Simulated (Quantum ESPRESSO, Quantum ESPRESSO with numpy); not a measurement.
# GaN under uniaxial strain along [110], part 3 of 3

How do the gap, the valleys and the masses of GaN change under stress along [110]? The cell was relaxed beforehand at this level; its volume lies 2.9 % over that of the starting entry.

Quantum ESPRESSO 7.5; DFT PBE, scalar-relativistic, plane waves, PseudoDojo norm-conserving pseudopotentials, table sr-pbe-0.4.1-standard.

So far, gap (eV): step 4 (band edges, strain +0 %) 1.57; step 10 (strain -0.01) 1.56; step 12 (strain 0.01) 1.51; step 14 (strain -0.015) 1.55; step 16 (strain 0.015) 1.47.

## 18. Band edges, strain -2 %

Input file bands.in:

```
&control
  verbosity = 'high'
   calculation = 'bands'
   prefix = 'x'
   outdir = './tmp'
   pseudo_dir = './pseudo'
/
&system
  nbnd = 17
   ibrav = 0
   nat = 2
   ntyp = 2
   ecutwfc = 84.0
   occupations = 'smearing'
   smearing = 'gaussian'
   degauss = 0.001
/
&electrons
  diago_full_acc = .true.
  diago_thr_init = 1.0d-9
   conv_thr = 1.0d-10
   mixing_beta = 0.7
   electron_maxstep = 100
/
ATOMIC_SPECIES
 Ga     69.7230  Ga.upf
 N      14.0070  N.upf
CELL_PARAMETERS angstrom
    -0.021189706    2.250430476    2.299726228
     2.250430476   -0.021189706    2.299726228
     2.229240770    2.229240770    0.000000000
ATOMIC_POSITIONS crystal
 Ga    -0.001338236  -0.001338236   0.001338236
 N      0.251338236   0.251338236   0.248661764
K_POINTS crystal
 106
   0.000000000  0.000000000  0.000000000 1
  -0.000026980  0.002865337  0.002838358 1
   0.002865337 -0.000026980  0.002838358 1
   0.002928102  0.002928102  0.000000000 1
   0.002007022  0.002007022  0.004014044 1
  -0.002045177  0.002045177  0.000000000 1
   0.002051404  0.004096580  0.002007022 1
  -0.002089558 -0.000044382  0.002007022 1
      [... 98 more points cut here ...]
```

Command:

```console
OMP_NUM_THREADS=1 mpirun -n 4 pw.x -nk 4 -in bands.in > bands.out
```

Output:

```text
[banner, memory and clock lines left out]
Program PWSCF v.7.5

     Atomic positions and unit cell read from directory:
     ./tmp/x.save/

     Message from routine setup:
     using ibrav=0 with symmetry is DISCOURAGED, use correct ibrav instead

     G-vector sticks info

     bravais-lattice index     =            0
     lattice parameter (alat)  =       6.0806  a.u.
     unit-cell volume          =     157.1793 (a.u.)^3
     number of atoms/cell      =            2
     number of atomic types    =            2
     number of electrons       =        18.00
[...]
k = 0.0041 0.0000-0.0000 (  2059 PWs)   bands (ev):

    -5.4468  -3.2523  -3.2351  -3.2291  -2.9525  -2.9472  10.2405  10.2841
[...]
29.3586

          k = 0.0000 0.0041-0.0000 (  2059 PWs)   bands (ev):

[...]
29.3586

          k =-0.0000 0.0000 0.0041 (  2057 PWs)   bands (ev):

[...]
29.3669

     [... levels at further points cut ...]
          k = 0.0089-0.0089-0.0089 (  2057 PWs)   bands (ev):

    -5.4452  -3.2520  -3.2347  -3.2290  -2.9525  -2.9472  10.2273  10.2700
    10.4079  11.9703  20.3212  20.6037  20.7559  27.6821  28.5347  29.1231
    29.3062

     XML data file, pseudopotentials, collected wavefunctions
```

It took 9.3 s on 4 MPI ranks of Arm Neoverse V2, shared host; peak memory 0.19 GiB; 37 s of CPU time.

Principal masses from central differences at 0.008 and 0.03 1/Å; none where several bands meet, where no mass tensor could be fitted or where the gap at the point is too small for a parabola; 0.04 and 0.08 1/Å away from Γ, extrapolated to zero step, since the plane-wave count jumps with k. Band extrema:

```tsv
band	point	k1	k2	k3	valleys in the zone	degeneracy	E - E_VBM (eV)	direct gap there (eV)	m1 (m_e)	m2 (m_e)	m3 (m_e)	DOS mass of one valley (m_e)	conductivity mass (m_e)	non-parabolicity (1/eV)
conduction	Γ	0	0	0	1	1	1.538	1.538	0.144	0.15	0.152	0.148	0.148	-
valence	Γ	0	0	0	1	1	0	1.538	0.133	0.935	5.99	0.906	0.343	-
```

The gap is 1.538 eV, -37 meV against the first member of the series.

## 19. Cell, strain +2 %

The cell differs from the one that the last finished run ended in (c 3.153 → 3.281 Å, α 60.7 → 59.3°, β 60.7 → 59.3°, γ 59.9 → 60.1°; other edges change by under 0.2 %).

Input file relax.in:

```
&control
   calculation = 'relax'
   prefix = 'x'
   outdir = './tmp'
   pseudo_dir = './pseudo'
   tprnfor = .true.
   tstress = .true.
   forc_conv_thr = 1.5d-04
   etot_conv_thr = 1.0d-06
   nstep = 40
/
&system
   ibrav = 0
   nat = 2
   ntyp = 2
   ecutwfc = 84.0
   occupations = 'smearing'
   smearing = 'gaussian'
   degauss = 0.001
/
&electrons
   conv_thr = 1.0d-10
   mixing_beta = 0.7
   electron_maxstep = 100
/
&ions
/
ATOMIC_SPECIES
 Ga     69.7230  Ga.upf
 N      14.0070  N.upf
CELL_PARAMETERS angstrom
     0.020952792    2.299277398    2.249074218
     2.299277398    0.020952792    2.249074218
     2.320230190    2.320230190    0.000000000
ATOMIC_POSITIONS crystal
 Ga     0.000000000   0.000000000   0.000000000
 N      0.250000000   0.250000000   0.250000000
K_POINTS automatic
 8 8 8 0 0 0
```

Command:

```console
OMP_NUM_THREADS=1 mpirun -n 4 pw.x -nk 4 -in relax.in > relax.out
```

Output:

```text
[banner, memory and clock lines left out]
Program PWSCF v.7.5

     Message from routine setup:
     using ibrav=0 with symmetry is DISCOURAGED, use correct ibrav instead

     G-vector sticks info

     bravais-lattice index     =            0
     lattice parameter (alat)  =       6.0782  a.u.
     unit-cell volume          =     160.4638 (a.u.)^3
     number of atoms/cell      =            2
     number of atomic types    =            2
[...]
bfgs converged in   4 scf cycles and   3 bfgs steps
     (criteria: energy <  1.0E-06 Ry, force <  1.5E-04 Ry/Bohr)

     End of BFGS Geometry Optimization

     Final energy             =    -173.7599971938 Ry

     File ./tmp/x.bfgs deleted, as requested
Begin final coordinates

ATOMIC_POSITIONS (crystal)
Ga               0.0012229751        0.0012229751       -0.0012229751
N                0.2487770249        0.2487770249        0.2512229751
End final coordinates

     XML data file, charge density, pseudopotentials, collected wavefunctions
[key lines of the parts left out:]
!    total energy              =    -173.75999719 Ry
the Fermi energy is    10.7258 ev
convergence has been achieved in   5 iterations
```

Run time: 28 s. Hardware: 4 MPI ranks; peak memory 0.19 GiB.

With a free strain of +0.16 % and -1.13 %, built into this cell, the stress on the free axes is gone.

## 20. Band edges, strain +2 %

Input file bands.in:

```
&control
  verbosity = 'high'
   calculation = 'bands'
   prefix = 'x'
   outdir = './tmp'
   pseudo_dir = './pseudo'
/
&system
  nbnd = 17
   ibrav = 0
   nat = 2
   ntyp = 2
   ecutwfc = 84.0
   occupations = 'smearing'
   smearing = 'gaussian'
   degauss = 0.001
/
&electrons
  diago_full_acc = .true.
  diago_thr_init = 1.0d-9
   conv_thr = 1.0d-10
   mixing_beta = 0.7
   electron_maxstep = 100
/
ATOMIC_SPECIES
 Ga     69.7230  Ga.upf
 N      14.0070  N.upf
CELL_PARAMETERS angstrom
     0.020952792    2.299277398    2.249074218
     2.299277398    0.020952792    2.249074218
     2.320230190    2.320230190    0.000000000
ATOMIC_POSITIONS crystal
 Ga     0.001222975   0.001222975  -0.001222975
 N      0.248777025   0.248777025   0.251222975
K_POINTS crystal
 106
   0.000000000  0.000000000  0.000000000 1
   0.000026678  0.002927531  0.002954209 1
   0.002927531  0.000026678  0.002954209 1
   0.002863610  0.002863610  0.000000000 1
   0.002088941  0.002088941  0.004177882 1
  -0.002051213  0.002051213  0.000000000 1
   0.002043742  0.004094955  0.002088941 1
  -0.002006014  0.000045199  0.002088941 1
      [... 98 more points cut here ...]
```

Command:

```console
OMP_NUM_THREADS=1 mpirun -n 4 pw.x -nk 4 -in bands.in > bands.out
```

Output:

```text
[banner, memory and clock lines left out]
Program PWSCF v.7.5

     Atomic positions and unit cell read from directory:
     ./tmp/x.save/

     Message from routine setup:
     using ibrav=0 with symmetry is DISCOURAGED, use correct ibrav instead

     G-vector sticks info

     bravais-lattice index     =            0
     lattice parameter (alat)  =       6.0782  a.u.
     unit-cell volume          =     160.4638 (a.u.)^3
     number of atoms/cell      =            2
     number of atomic types    =            2
     number of electrons       =        18.00
[...]
k = 0.0041 0.0000-0.0000 (  2087 PWs)   bands (ev):

    -5.6015  -3.5527  -3.5499  -3.5334  -3.2775  -3.2729   9.9057  10.0071
[...]
29.0259

          k = 0.0000 0.0041-0.0000 (  2087 PWs)   bands (ev):

[...]
29.0259

          k = 0.0000-0.0000 0.0041 (  2085 PWs)   bands (ev):

[...]
29.0136

     [... levels at further points cut ...]
          k = 0.0089-0.0089-0.0089 (  2091 PWs)   bands (ev):

    -5.6000  -3.5526  -3.5494  -3.5331  -3.2775  -3.2729   9.9050   9.9865
    10.0426  11.5141  19.9356  20.0663  20.3094  27.0957  28.1502  28.3819
    28.9808

     XML data file, pseudopotentials, collected wavefunctions
```

Wall time 9.8 s (4 MPI ranks); peak memory 0.19 GiB; 39 s of CPU time.

Principal masses from central differences at 0.008 and 0.03 1/Å; none where several bands meet, where no mass tensor could be fitted or where the gap at the point is too small for a parabola; 0.04 and 0.08 1/Å away from Γ, extrapolated to zero step, since the plane-wave count jumps with k; none for the valence maximum, since another band lies close below it and the curvature changes within a few kT or between the two step lengths. Band extrema:

```tsv
band	point	k1	k2	k3	valleys in the zone	degeneracy	E - E_VBM (eV)	direct gap there (eV)	m1 (m_e)	m2 (m_e)	m3 (m_e)	DOS mass of one valley (m_e)	conductivity mass (m_e)	non-parabolicity (1/eV)
conduction	Γ	0	0	0	1	1	1.44	1.44	0.134	0.137	0.143	0.138	0.138	-
valence	Γ	0	0	0	1	1	0	1.44	-	-	-	-	-	-
```

The gap is 1.440 eV, -135 meV against the first member of the series.

## 21. The series

This step: DFT PBE, scalar-relativistic, plane waves, PseudoDojo norm-conserving pseudopotentials, table sr-pbe-0.4.1-standard (Quantum ESPRESSO with numpy post-processing).

Strain along 110 imposed, the two axes across it free; first free axis [1-10], second 001. Series, by row:

```tsv
imposed strain	strain of the first free axis	strain of the second free axis	pressure (GPa)	volume (Å³/atom)	gap (eV)	VBM	CBM	electron conductivity mass (m_e)	hole conductivity mass (m_e)	next valence level below the top (eV)
-0.02	-0.00137	0.01099	1.87	11.65	1.538	Γ	Γ	0.148	0.343	-
-0.015	-0.00104	0.0083	1.39	11.68	1.55	Γ	Γ	0.147	0.341	0.0912
-0.01	-7.00e-4	0.00558	0.91	11.71	1.56	Γ	Γ	0.146	-	0.0594
-0.005	-3.30e-4	0.00282	0.45	11.74	1.568	Γ	Γ	0.145	-	0.0291
0	0	0	0.01	11.77	1.575	Γ	Γ	0.144	1	-
0.005	4.10e-4	-0.00276	-0.44	11.8	1.541	Γ	Γ	0.143	-	0.0109
0.01	7.90e-4	-0.00558	-0.87	11.83	1.507	Γ	Γ	0.141	-	0.0213
0.015	0.00118	-0.00842	-1.29	11.86	1.474	Γ	Γ	0.14	-	0.0318
0.02	0.00158	-0.01128	-1.7	11.89	1.44	Γ	Γ	0.138	-	0.0421
```

## 22. What came out

```yaml
strain_minus_2: gap 1.538 eV, electron conductivity mass 0.148 mₑ
strain_minus_1p5: gap 1.550 eV, electron conductivity mass 0.147 mₑ
strain_minus_1: gap 1.560 eV, electron conductivity mass 0.146 mₑ
strain_minus_0p5: gap 1.568 eV, electron conductivity mass 0.145 mₑ
strain_plus_0: gap 1.575 eV, electron conductivity mass 0.144 mₑ
strain_plus_0p5: gap 1.541 eV, electron conductivity mass 0.143 mₑ
strain_plus_1: gap 1.507 eV, electron conductivity mass 0.141 mₑ
strain_plus_1p5: gap 1.474 eV, electron conductivity mass 0.14 mₑ
strain_plus_2: gap 1.440 eV, electron conductivity mass 0.138 mₑ
```

In words: Under compression the gap changes by -18 meV for each per cent of compression (line through 5 points, worst residual 2 meV). Under tension the gap changes by -67 meV for each per cent of tension (line through 5 points, worst residual 0 meV). At small strain [1-10] responds with 0.07 times the imposed strain, and [001] with -0.56 times. The strain splits the valence top: the next level lies 59 meV below it at -1 % and 21 meV below it at +1 %. Without spin–orbit coupling, spacings that are not well above its splitting, and the hole masses, are not those of the real crystal. The structure type is kept, and no dislocations or phase changes relieve the strain. Valleys keep the names that they have in the unstrained crystal. Masses in the series are curvatures where the edge is a single band and thermal averages where it is degenerate or crowded, so they are not all alike in kind. Semilocal functionals usually give gaps that are too small, and light masses that are too light along with them. Spin–orbit coupling is left out, which can shift and split bands of the heavier elements.

[Launcher and loader lines and one remark on files are left out of these logs.]

[Logs are printed without paths, hosts, clocks, repeated set-up lines and the standing remarks that a program may print on its own settings, such as how far it seeks lower states.]

[Hosts, paths, dates, database ids (printed as entryN), source tags and the programs' standing remarks are cut or masked in the printed files.]
